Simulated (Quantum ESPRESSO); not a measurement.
Computed results, one entry a study.

```cif
data_nbc
_symmetry_space_group_name_H-M 'Fm-3m'
_symmetry_Int_Tables_number 225
_cell_length_a 4.4864
_cell_length_b 4.4864
_cell_length_c 4.4864
_cell_angle_alpha 90.000
_cell_angle_beta 90.000
_cell_angle_gamma 90.000
_cell_volume 90.30
loop_
_atom_site_label
_atom_site_type_symbol
_atom_site_symmetry_multiplicity
_atom_site_Wyckoff_symbol
_atom_site_fract_x
_atom_site_fract_y
_atom_site_fract_z
_atom_site_occupancy
Nb1 Nb 4 a 0.00000 0.00000 0.00000 1
C1 C 4 b 0.50000 0.00000 0.00000 1
_calc_subject 'NbC (Fm-3m): coupling and resistivity with EPW'
_calc_method 'DFT PBE, scalar-relativistic, plane waves, PseudoDojo 0.4.1 norm-conserving pseudopotentials'
_calc_program 'Quantum ESPRESSO 7.5'
_calc_settings_of_one_run 'cutoff 1115.7 eV, cold occupations, smearing width 0.2721 eV, n Wannier 10, projections Nb: s;d, C: s;p, frozen window top 2.5 eV over the Fermi level, coarse k mesh 9×9×9, 3×3×3 q-mesh, 9×9×9 k-mesh, fine q mesh 16×16×16, fine mesh 32×32×32, delta width 0 eV; 0 is adaptive, window 0.32 eV, temperatures (150, 200, 273, 300, 400, 500) K'
_calc_cost '13 runs, 53 min in all on 8 MPI ranks of Arm Neoverse V2, shared host (the runs of this entry)'
_calc_notes 'The last refinement of the mesh moved the resistivity by 7 %, so it is not converged, and no rank of the meshes against a measured value means much. N(E_F) runs from 0.39 to 0.47 states/eV a spin over these sums; λ is quoted for fine k 32×32×32, q 16×16×16, width 0.1 eV, and it is not converged. Between 150 and 500 K the resistivity rises by a factor of 2.95, against 3.33 for a straight line through the origin; phonon scattering should fall faster than that line on cooling, so the temperature dependence is not converged. The q mesh of ph.x (3×3×3), the k mesh and smearing of the ground state (9×9×9) and EPW’s coarse k mesh (9×9×9) were not varied. Only scattering by harmonic phonons counts; impurities, grain boundaries and thermal expansion are left out, and μ* is typed.'
_calc_wannier_functions_band_error '10 functions; 8 meV r.m.s.'
_calc_coupling_constant_lambda_fine_k_32x32x32_q_16x16x16_width_0p1_ev_window_0p41_ev '0.877'
_calc_omega_log '27.1 meV'
_calc_tc_at_mu_star_0p13_allen_dynes '15 K'
_calc_resistivity_at_300_k_20x20x20 '30.6 μΩ cm'
_calc_resistivity_at_300_k_26x26x26 '20.2 μΩ cm'
_calc_resistivity_at_300_k_32x32x32 '21.6 μΩ cm'
```

[The logs of pw.x and epw.x are selected lines.]

[Logs are printed without paths, hosts, clocks, repeated set-up lines and the standing remarks that a program may print on its own settings, such as how far it seeks lower states.]

[Hosts, paths, dates, database ids (printed as entryN), source tags and the programs' standing remarks are cut or masked in the printed files.]
